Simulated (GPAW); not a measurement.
# A GW run on CuI (Marshite) in GPAW, with inputs changed

Aim: change inputs of a GW run on CuI (Marshite) and see what moves.

Main program and level: GPAW 26.7.0; PBE and many-body steps on it, plane waves.

The database entry behind the starting cell differs from later determinations by our own check (about 0.15 % long (mineral sample)), so it need not match the best structure at ambient conditions.

## 1. The starting structure

Symmetry: F-43m, No. 216, cubic system. The conventional cell has a = 6.063 Å, b = 6.063 Å, c = 6.063 Å, α = 90.00°, β = 90.00°, γ = 90.00°. Nearest to Cu lie 4 I at 2.63 Å. I has 4 Cu at 2.63 Å nearest. Farther neighbours and most contacts between anions are not listed.

Structure file:

```
Cu I
1.0
     0.00000    3.03150    3.03150
     3.03150    0.00000    3.03150
     3.03150    3.03150    0.00000
Cu I
1 1
Direct
  0.25000 0.25000 0.25000
  0.00000 0.00000 0.00000
```

The cell and positions come from the Crystallography Open Database and are kept as given unless a step says otherwise. Spin-orbit coupling is left out unless a step names it.

## 2. Base

This step: GPAW 26.7.0; G0W0 on PBE, plane waves, PAW.

G0W0 replaces the xc potential by the self-energy, built once from these orbitals. Only a window of levels is corrected, while the sums run over the empty bands that the input names.

The input, run.py:

```python
import json
import numpy as np
from gpaw.mpi import world
from gpaw.response.g0w0 import G0W0

gw = G0W0('full.gpw',
    filename='gw',
    kpts=[0],
    bands=(7, 11),
    ecut=90,
    nbands=108,
    integrate_gamma='WS',
    ppa=True)
gw.calculate()
res = {mode: {k: v for k, v in r.items() if k != 'sigma_eskwn'}
       for mode, r in gw.all_results.items()}

if world.rank == 0:
    with open('result.json', 'w') as f:
        json.dump(res, f, default=lambda x: x.tolist())
```

Command:

```bash
$ mpirun -n 4 gpaw python run.py
```

Numbers of over 12 decimals in the logs are rounded to 6 here.

The program printed:

```text
Using integrator: PointIntegrator
FrequencyGridDescriptor(from 0.000+0.000j to 0.000+27.211j eV, 2 points)
Nonperiodic BCs:  [False False False]
Using integrator: PointIntegrator
FrequencyGridDescriptor(from 0.000+0.000j to 0.000+27.211j eV, 2 points)
Nonperiodic BCs:  [False False False]
  ___  _ _ _
 |   || | | |
 | | || | | |
 |__ ||_____|
 |___|

BZ k-points: Symmetries present (total): 24

  [... matrices ...]
64 k-points: 4 x 4 x 4 Monkhorst-Pack grid + [1/8,1/8,1/8]
8 k-points in the irreducible part of the Brillouin zone
       k-points in crystal coordinates                weights
   0:     0.00000000    0.00000000    0.00000000          1/64
   1:     0.25000000    0.25000000    0.00000000          6/64
   2:     0.25000000    0.25000000    0.25000000          8/64
   3:     0.50000000    0.25000000   -0.25000000          6/64
   4:     0.50000000    0.25000000    0.25000000         12/64
   5:     0.50000000    0.50000000    0.00000000          3/64
   6:     0.50000000    0.50000000    0.25000000         24/64
   7:     0.50000000    0.50000000    0.50000000          4/64

Distributing spins, k-points and bands (1 x 1 x 4) over 4 processes
Number of blocks: 1

Quasi particle states:
k-points (IBZ indices): [0]
Band range: (7, 11)
  [... matrices ...]
Computational parameters:
Plane wave cut-off: 90 eV
Number of bands: 108
Coulomb cutoff: None
Broadening: 0.1 eV

fxc modes: GW
Kernel: RPA
Using Godby-Needs plasmon-pole approximation:
  Fitting energy: i*E0, E0 = 1.000 Hartree
Summing all q:

Calculating screened Coulomb potential
No Coulomb truncation
FrequencyGridDescriptor(from 0.000+0.000j to 0.000+27.211j eV, 2 points)
Removing empty qpoint cache files...

Calculating chi0 body with:
    Ground state adapter containing:
    Number of spins: 1
    Number of kpoints: 64
    Number of irreducible kpoints: 8
    Number of completely occupied states: 9
    Number of partially occupied states: 9
    Occupied states memory: 2.145767 M / cpu

    Linear response parametrization:
    q_c: [0.0, 0.0, 0.0]
    Number of frequency points: 2
    Planewave cutoff: 90.0
    Number of bands: 108
    Number of planewaves: 113
    Broadening (eta): 1e-06
    comm.size: 4
    kncomm.size: 4
    blockcomm.size: 1

    Memory estimate of potentially large arrays:
        chi0_wGG: 0.389679 M / cpu
Integrating chi0 body.

Symmetries of q_c:
    Direct symmetries (Uq -> q): 24
    Indirect symmetries (TUq -> q): 24
In total 48 allowed symmetries.

  [... matrices ...]
8 groups of equivalent kpoints. 87.5% reduction.

Integral kind: response function
Integrating chi0 head and wings.

Symmetries of q_c:
    Direct symmetries (Uq -> q): 24
    Indirect symmetries (TUq -> q): 24
In total 48 allowed symmetries.

  [... matrices ...]
8 groups of equivalent kpoints. 87.5% reduction.

Integral kind: response function wings

Calculating chi0 body with:
    Ground state adapter containing:
    Number of spins: 1
    Number of kpoints: 64
    Number of irreducible kpoints: 8
    Number of completely occupied states: 9
    Number of partially occupied states: 9
    Occupied states memory: 2.145767 M / cpu

[... the further q-points ...]

Results:
f:      Occupation numbers
eps:     KS-eigenvalues [eV]
vxc:     KS vxc [eV]
exx:     Exact exchange [eV]
sigma:   Self-energies [eV]
dsigma:  Self-energy derivatives
Z:       Renormalization factors
qp:      QP-energies [eV]

k-point 0 (0): (0.000, 0.000, 0.000)                GW
band       f     eps     vxc     exx   sigma  dsigma       Z      qp
                                                                   GW
   7   1.000   4.474 -30.038 -36.126   5.299  -0.343   0.745   3.887
   8   1.000   4.474 -30.038 -36.126   5.299  -0.343   0.745   3.887
   9   0.000   5.612 -12.444  -8.089  -3.742  -0.231   0.812   6.110
  10   0.000   9.359 -11.141  -6.681  -4.046  -0.242   0.805   9.692
```

Wall time 24 s (4 MPI ranks of Arm Neoverse V1, shared host); peak memory 1.3 GiB.

This step gave:

```
G0W0 gap on the points computed              : 2.223 eV
least direct G0W0 gap on the computed points : 2.223 eV
Z at the valence top                         : 0.7447
Z at the conduction bottom                   : 0.8124
starting gap on the mesh                     : 1.138 eV
k of the valence top                         : 0, 0, 0
k of the conduction bottom                   : 0, 0, 0
```

The gap on the mesh goes from 1.14 eV to 2.22 eV, a correction of +1.09 eV.

## 3. Fit frequency of the plasmon pole

Edit run.py of step 2 so:

```diff
@@ -9,6 +9,7 @@
     bands=(7, 11),
-    ecut=90,
-    nbands=108,
+    ecut=120,
+    nbands=166,
     integrate_gamma='WS',
-    ppa=True)
+    ppa=True,
+    E0=15.0)
 gw.calculate()
```

Command:

```bash
$ mpirun -n 4 gpaw python run.py
```

The program printed:

```text
Using integrator: PointIntegrator
FrequencyGridDescriptor(from 0.000+0.000j to 0.000+15.000j eV, 2 points)
Nonperiodic BCs:  [False False False]
Using integrator: PointIntegrator
FrequencyGridDescriptor(from 0.000+0.000j to 0.000+15.000j eV, 2 points)
Nonperiodic BCs:  [False False False]
  ___  _ _ _
 |   || | | |
 | | || | | |
 |__ ||_____|
 |___|

BZ k-points: Symmetries present (total): 24

  [... matrices ...]
64 k-points: 4 x 4 x 4 Monkhorst-Pack grid + [1/8,1/8,1/8]
8 k-points in the irreducible part of the Brillouin zone
       k-points in crystal coordinates                weights
   0:     0.00000000    0.00000000    0.00000000          1/64
   1:     0.25000000    0.25000000    0.00000000          6/64
   2:     0.25000000    0.25000000    0.25000000          8/64
[...]
6:     0.50000000    0.50000000    0.25000000         24/64
   7:     0.50000000    0.50000000    0.50000000          4/64

Distributing spins, k-points and bands (1 x 1 x 4) over 4 processes
Number of blocks: 1

Quasi particle states:
k-points (IBZ indices): [0]
Band range: (7, 11)
  [... matrices ...]
Computational parameters:
Plane wave cut-off: 120 eV
Number of bands: 166
Coulomb cutoff: None
Broadening: 0.1 eV

fxc modes: GW
Kernel: RPA
Using Godby-Needs plasmon-pole approximation:
  Fitting energy: i*E0, E0 = 0.551 Hartree
Summing all q:

Calculating screened Coulomb potential
No Coulomb truncation
FrequencyGridDescriptor(from 0.000+0.000j to 0.000+15.000j eV, 2 points)
Removing empty qpoint cache files...

Calculating chi0 body with:
    Ground state adapter containing:
    Number of spins: 1
    Number of kpoints: 64
    Number of irreducible kpoints: 8
    Number of completely occupied states: 9
    Number of partially occupied states: 9
    Occupied states memory: 2.145767 M / cpu

    Linear response parametrization:
    q_c: [0.0, 0.0, 0.0]
    Number of frequency points: 2
    Planewave cutoff: 120.0
    Number of bands: 166
    Number of planewaves: 169
    Broadening (eta): 1e-06
    comm.size: 4
    kncomm.size: 4
    blockcomm.size: 1

    Memory estimate of potentially large arrays:
        chi0_wGG: 0.871613 M / cpu
Integrating chi0 body.

Symmetries of q_c:
    Direct symmetries (Uq -> q): 24
    Indirect symmetries (TUq -> q): 24
In total 48 allowed symmetries.

  [... matrices ...]
8 groups of equivalent kpoints. 87.5% reduction.

Integral kind: response function
Integrating chi0 head and wings.

Symmetries of q_c:
    Direct symmetries (Uq -> q): 24
    Indirect symmetries (TUq -> q): 24
In total 48 allowed symmetries.

  [... matrices ...]
8 groups of equivalent kpoints. 87.5% reduction.

Integral kind: response function wings

Calculating chi0 body with:
    Ground state adapter containing:
    Number of spins: 1
    Number of kpoints: 64
    Number of irreducible kpoints: 8
    Number of completely occupied states: 9
    Number of partially occupied states: 9
    Occupied states memory: 2.145767 M / cpu

    Linear response parametrization:
[... the further q-points ...]

Results:
f:      Occupation numbers
eps:     KS-eigenvalues [eV]
vxc:     KS vxc [eV]
exx:     Exact exchange [eV]
sigma:   Self-energies [eV]
dsigma:  Self-energy derivatives
Z:       Renormalization factors
qp:      QP-energies [eV]

k-point 0 (0): (0.000, 0.000, 0.000)                GW
band       f     eps     vxc     exx   sigma  dsigma       Z      qp
                                                                   GW
   7   1.000   4.474 -30.038 -36.126   5.406  -0.386   0.722   3.982
   8   1.000   4.474 -30.038 -36.126   5.406  -0.386   0.722   3.982
   9   0.000   5.612 -12.444  -8.089  -3.736  -0.248   0.801   6.108
  10   0.000   9.359 -11.141  -6.681  -4.034  -0.262   0.793   9.696
```

Wall time 39 s (4 MPI ranks); peak memory 1.4 GiB.

Numbers from this step:

| Item | Value |
| --- | --- |
| G0W0 gap on the points computed | 2.126 eV |
| least direct G0W0 gap on the computed points | 2.126 eV |
| Z at the valence top | 0.7216 |
| Z at the conduction bottom | 0.8010 |
| starting gap on the mesh | 1.138 eV |
| k of the valence top | 0, 0, 0 |
| k of the conduction bottom | 0, 0, 0 |

Against G0W0 in GPAW (4×4×4 mesh, 108 bands, screening to 90 eV, Godby-Needs plasmon pole), the gap moves by −0.098 eV.

## 4. Point outside the list

Edit run.py of step 3 so:

```diff
@@ -7,3 +7,3 @@
     filename='gw',
-    kpts=[0],
+    kpts=[13],
     bands=(7, 11),
@@ -12,4 +12,3 @@
     integrate_gamma='WS',
-    ppa=True,
-    E0=15.0)
+    ppa=True)
 gw.calculate()
```

Command:

```bash
$ mpirun -n 4 gpaw python run.py
```

The program printed:

```text
Using integrator: PointIntegrator
FrequencyGridDescriptor(from 0.000+0.000j to 0.000+27.211j eV, 2 points)
Nonperiodic BCs:  [False False False]
Using integrator: PointIntegrator
FrequencyGridDescriptor(from 0.000+0.000j to 0.000+27.211j eV, 2 points)
Nonperiodic BCs:  [False False False]
  ___  _ _ _
 |   || | | |
 | | || | | |
 |__ ||_____|
 |___|

--- the script ended with ---
IndexError: index 13 is out of bounds for axis 0 with size 8
```

The job ended after 12 s (4 MPI ranks; peak memory 0.57 GiB).

The run stopped with an error after 12 s.

The program's words: IndexError: index 13 is out of bounds for axis 0 with size 8

The fault put into this input: point outside the list.

## 5. Side by side

Times are wall times on 4 MPI ranks of Arm Neoverse V1, shared host, good to a factor of about two.

| run | mesh | bands | screening cutoff (eV) | DFT gap (eV) | gap on the mesh (eV) | direct (eV) | time |
| --- | --- | --- | --- | --- | --- | --- | --- |
| base | 4×4×4 | 108 | 90 | 1.138 | 2.223 | 2.223 | 24 s |
| fit frequency of the plasmon pole | 4×4×4 | 166 | 120 | 1.138 | 2.126 | 2.126 | 39 s |

## 6. Results

| Item | Value |
| --- | --- |
| base | 2.223 eV |
| fit frequency of the plasmon pole | 2.126 eV |
| known limits | not at the basis limit; d shell near the gap, gap tends to lie low; no spin-orbit coupling |

What this shows: Fit frequency of the plasmon pole: −0.098 eV against base (keys changed: ecut_chi, nbands and E0; the shift is their joint effect). Bands and cutoff are finite, so the gap is not at the basis limit. The miss can reach some tenths of an eV and take either sign; the mesh is an error of its own. These stock PAW sets were not made for GW; the filled d or f shell of I lies in the frozen core, which bears on start and correction. In the G0W0 runs levels were corrected at 1 k point alone, so a gap called «on the mesh» is the least over those, and an edge elsewhere would be missed. A d shell, filled or nearly so, lies near the gap. One-shot GW converges very slowly in bands there, not always from below, and on a semilocal start the gap tends to come out low; starts rich in exact exchange can overshoot instead. The many-body steps are scalar-relativistic: spin-orbit coupling is not in them.

[Paths, hosts, dates, memory and timing lines, banners, echoed tables and standing remarks are left out of the program output.]

[Logs are printed without paths, hosts, clocks, repeated set-up lines and the standing remarks that a program may print on its own settings, such as how far it seeks lower states.]

[Runs of the session that timed out or met a known fault of the program may be left out.]

[Hosts, paths, dates, database ids (printed as entryN), source tags and the programs' standing remarks are cut or masked in the printed files.]
